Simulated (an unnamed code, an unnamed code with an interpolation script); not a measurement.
# Settings in Wannier-interpolated G0W0: Al2HgS4 (I-4), part 2 of 2

Wanted: errors and cost of interpolated bands of Al2HgS4 (I-4) under coarser or faulty settings.

unnamed code; maximally localised Wannier functions, LDA, plane waves, PAW; PAW set soft_1. Known limits of the many-body steps: not at the basis limit; no spin-orbit coupling; coarse k mesh.

So far. Step 3 (Wannier model on 4×4×4): Near the gap the model misses directly solved bands by 9.4 meV r.m.s. and by 102 meV at most in the window tested. This tests the starting bands, not the corrections carried with them. Step 5 (G0W0: 4×4×4 mesh, 644 empty bands, screening to 150 eV …): The G0W0 gap on the mesh is 3.274 eV.

## (6) G0W0: 2×2×2 mesh, 644 empty bands, screening to 150 eV, PAW set soft_1 files

Level of this step: G0W0 on LDA, plane waves, PAW; PAW set soft_1 (unnamed code).

The input, input.yaml:

```yaml
crystal:
  lattice:
    - [-2.744, 2.744, 5.13]
    - [2.744, -2.744, 5.13]
    - [2.744, 2.744, -5.13]
  atoms:
    - { symbol: Al, position: [0.5, 0.5, 0.0] }
    - { symbol: Al, position: [0.75, 0.25, 0.5] }
    - { symbol: Hg, position: [0.0, 0.0, 0.0] }
    - { symbol: S, position: [0.397, 0.417, 0.54] }
    - { symbol: S, position: [0.583, 0.123, 0.98] }
    - { symbol: S, position: [0.877, 0.857, 0.46] }
    - { symbol: S, position: [0.143, 0.603, 0.02] }
kpoints:
  mp_grid: { grid: [2, 2, 2] }
hamiltonian:
  xc: lda
  pseudopotentials: { kind: paw, paw: { folder: soft_1 }, xc_functional: pbe }
scf:
  occupations: { method: fixed }
gw:
  n_empty_bands: 644
  ecut_chi: 150.0
  qp_bands: [v17, c6]
  screening: { model: contour_deformation }
```

The run is started by

```bash
$ dft run input.yaml --threads 2 --pin off --max-ram 92160MiB --backend cuda --events-out ev --progress --plain --runs-dir out --devices 1 --max-vram 13GiB
```

Numbers of over 12 decimals in the logs are rounded to 6 here.

The log of the run:

```text
GPUs: using 1 of 1 available (devices: 1).
[...]
GPU FFT provider: cuFFT
GPU libraries: cuBLAS 13.8.2, cuFFT 12.4.0, cuSOLVER 12.3.4
Crystal: 7 atoms, lattice volume = 154.506 Å³
Basis set: ecut = 420 eV, 3001 PW (Γ)
Bands: 32, of which v1, the nominal top of the filled ones, is band 25 counted from 1 (24 counted from 0)
Symmetry: 4 space group operations
[...]
k-points: 4 of 8
[...]
0    16      1.8033   -18.5630     3.0984   -14.7879  0.7124     1.1095     1.1267  root
[...]
3    28      8.3647    -6.6490    -4.0352   -11.0647  0.7779     8.7481     8.7452  root
     3    29      9.0650    -7.7535    -4.3588   -12.7254  0.7646     9.6868     9.6780  root
     3    30      9.5184    -7.1348    -4.3273   -11.8869  0.7716     9.9470     9.9433  root
     3    31      9.5894    -7.2693    -4.5092   -12.3875  0.7664    10.2078    10.1984  root
[key lines of the parts left out:]
SCF converged after 8 iterations
Free energy (F): -18033.583399 eV
Fermi energy:    4.964851 eV
```

The job ended after 19 s (1 × NVIDIA H100 80GB HBM3 (shared by 6 runs) with 2 threads of AMD EPYC 7R13 (Zen 3), shared host; peak memory 1.4 GiB).

The G0W0 gap on the mesh is 3.160 eV.

## (7) G0W0: 4×4×4 mesh, 299 empty bands, screening to 90 eV, PAW set soft_1 files

Edit input.yaml of step 6 so:

```diff
@@ -14,3 +14,3 @@
 kpoints:
-  mp_grid: { grid: [2, 2, 2] }
+  mp_grid: { grid: [4, 4, 4] }
 hamiltonian:
@@ -21,4 +21,4 @@
 gw:
-  n_empty_bands: 644
-  ecut_chi: 150.0
+  n_empty_bands: 299
+  ecut_chi: 90
   qp_bands: [v17, c6]
```

The log of the run:

```text
GPUs: using 1 of 1 available (devices: 1).
[...]
GPU FFT provider: cuFFT
GPU libraries: cuBLAS 13.8.2, cuFFT 12.4.0, cuSOLVER 12.3.4
Crystal: 7 atoms, lattice volume = 154.506 Å³
Basis set: ecut = 420 eV, 3001 PW (Γ)
Bands: 32, of which v1, the nominal top of the filled ones, is band 25 counted from 1 (24 counted from 0)
Symmetry: 4 space group operations
[...]
k-points: 14 of 64 (time reversal used)
[...]
0    16      1.7936   -18.5543     3.1783   -14.8075  0.7093     1.2156     1.2251  root
[...]
13    28      8.3623    -6.7835    -3.7111   -11.0663  0.7971     8.9382     8.9340  root
    13    29      9.0582    -7.8828    -4.0281   -12.7413  0.7822     9.8990     9.8885  root
    13    30      9.5146    -7.2517    -3.9827   -11.8794  0.7892    10.1662    10.1596  root
    13    31      9.5854    -7.3773    -4.1948   -12.3937  0.7826    10.4181    10.4069  root
[key lines of the parts left out:]
SCF converged after 8 iterations
Free energy (F): -18033.721450 eV
Fermi energy:    4.951491 eV
```

The job ended after 97 s (1 × NVIDIA H100 80GB HBM3 (shared by 6 runs) with 2 threads; peak memory 1.5 GiB).

The G0W0 gap on the mesh is 3.233 eV.

## (8) G0W0: 4×4×4 mesh, 644 empty bands, screening to 150 eV, plasmon pole, PAW set soft_1 files

Edit input.yaml of step 7 so:

```diff
@@ -21,5 +21,5 @@
 gw:
-  n_empty_bands: 299
-  ecut_chi: 90
+  n_empty_bands: 644
+  ecut_chi: 150.0
   qp_bands: [v17, c6]
-  screening: { model: contour_deformation }
+  screening: { model: godby_needs }
```

The log of the run:

```text
GPUs: using 1 of 1 available (devices: 1).
[...]
GPU FFT provider: cuFFT
GPU libraries: cuBLAS 13.8.2, cuFFT 12.4.0, cuSOLVER 12.3.4
Crystal: 7 atoms, lattice volume = 154.506 Å³
Basis set: ecut = 420 eV, 3001 PW (Γ)
Bands: 32, of which v1, the nominal top of the filled ones, is band 25 counted from 1 (24 counted from 0)
Symmetry: 4 space group operations
[...]
k-points: 14 of 64 (time reversal used)
[...]
0    16      1.7936   -18.5543     2.9631   -14.8075  0.7618     1.0045     1.0099  root
[...]
13    28      8.3623    -6.7835    -3.7927   -11.0663  0.8094     8.8540     8.8524  root
    13    29      9.0582    -7.8828    -4.1055   -12.7413  0.7974     9.8151     9.8111  root
    13    30      9.5146    -7.2517    -4.0845   -11.8794  0.8051    10.0599    10.0578  root
    13    31      9.5854    -7.3773    -4.2719   -12.3937  0.7997    10.3339    10.3299  root
[key lines of the parts left out:]
SCF converged after 8 iterations
Free energy (F): -18033.721450 eV
Fermi energy:    4.951491 eV
```

Run time: 7.2 min. Hardware: 1 × NVIDIA H100 80GB HBM3 (shared by 6 runs) with 2 threads; peak memory 5.8 GiB; 13 min of CPU time.

The G0W0 gap on the mesh is 3.297 eV.

## (9) Interpolated results

Times are wall times on 1 × NVIDIA H100 80GB HBM3 (shared by 6 runs) with 2 threads of AMD EPYC 7R13 (Zen 3), shared host, good to a factor of about two.

| GW mesh | empty bands | cutoff (eV) | frequency | gap on mesh (eV) | gap over zone (eV) | direct gap (eV) | valence width (eV) | GW time |
| --- | --- | --- | --- | --- | --- | --- | --- | --- |
| 4×4×4 | 644 | 150 | contour deformation | 3.274 | 3.274 | 3.274 | 6.444 | 1.7 min |
| 2×2×2 | 644 | 150 | contour deformation | 3.160 | 3.144 | 3.170 | 6.462 | 19 s |
| 4×4×4 | 299 | 90 | contour deformation | 3.233 | 3.233 | 3.233 | 6.545 | 97 s |
| 4×4×4 | 644 | 150 | plasmon pole | 3.297 | 3.297 | 3.297 | 6.527 | 7.2 min |

## (10) What came out

```json
{"4×4×4 mesh, 644 empty bands, screening to 150 eV, PAW set soft_1 files": "3.27 eV", "2×2×2 mesh, 644 empty bands, screening to 150 eV, PAW set soft_1 files": "3.14 eV", "4×4×4 mesh, 299 empty bands, screening to 90 eV, PAW set soft_1 files": "3.23 eV", "4×4×4 mesh, 644 empty bands, screening to 150 eV, plasmon pole, PAW set soft_1 files": "3.30 eV"}
```

In words: The largest change, −0.13 eV in the gap over the zone, comes with 2×2×2 mesh, 644 empty bands, screening to 150 eV, PAW set soft_1 files. The first run is a reference, not a converged one, and where a row moves several settings no single cause can be named. Rows on another GW mesh add that mesh's corrections to the bands of the one model. Coarser Wannier mesh (4×4×4): the miss near the gap goes from 1 (the model on 8×8×8) to 9 meV and the total spread from 65.7 to 58.3 Å². With 2×2×2 mesh, 644 empty bands, screening to 150 eV, PAW set soft_1 files the gap over the zone moves by −0.13 eV and that on the mesh by −0.11 eV. With 4×4×4 mesh, 299 empty bands, screening to 90 eV, PAW set soft_1 files the gap over the zone moves by −0.04 eV and that on the mesh by −0.04 eV. With 4×4×4 mesh, 644 empty bands, screening to 150 eV, plasmon pole, PAW set soft_1 files the gap over the zone moves by +0.02 eV and that on the mesh by +0.02 eV. Gaps over the zone and on the mesh differ where an edge lies off the mesh, or where a GW run starts from another density: the starting gap over the zone is 2.027 eV, on the GW meshes it is 2.027 eV and 2.016 eV. The many-body steps are scalar-relativistic: spin-orbit coupling is not in them.

[Paths, hosts, dates, memory and timing lines, banners, echoed tables and standing remarks are left out of the program output.]

[Logs are printed without paths, hosts, clocks, repeated set-up lines and the standing remarks that a program may print on its own settings, such as how far it seeks lower states.]

[Runs of the session that timed out or met a known fault of the program may be left out.]

[Hosts, paths, dates, database ids (printed as entryN), source tags and the programs' standing remarks are cut or masked in the printed files.]
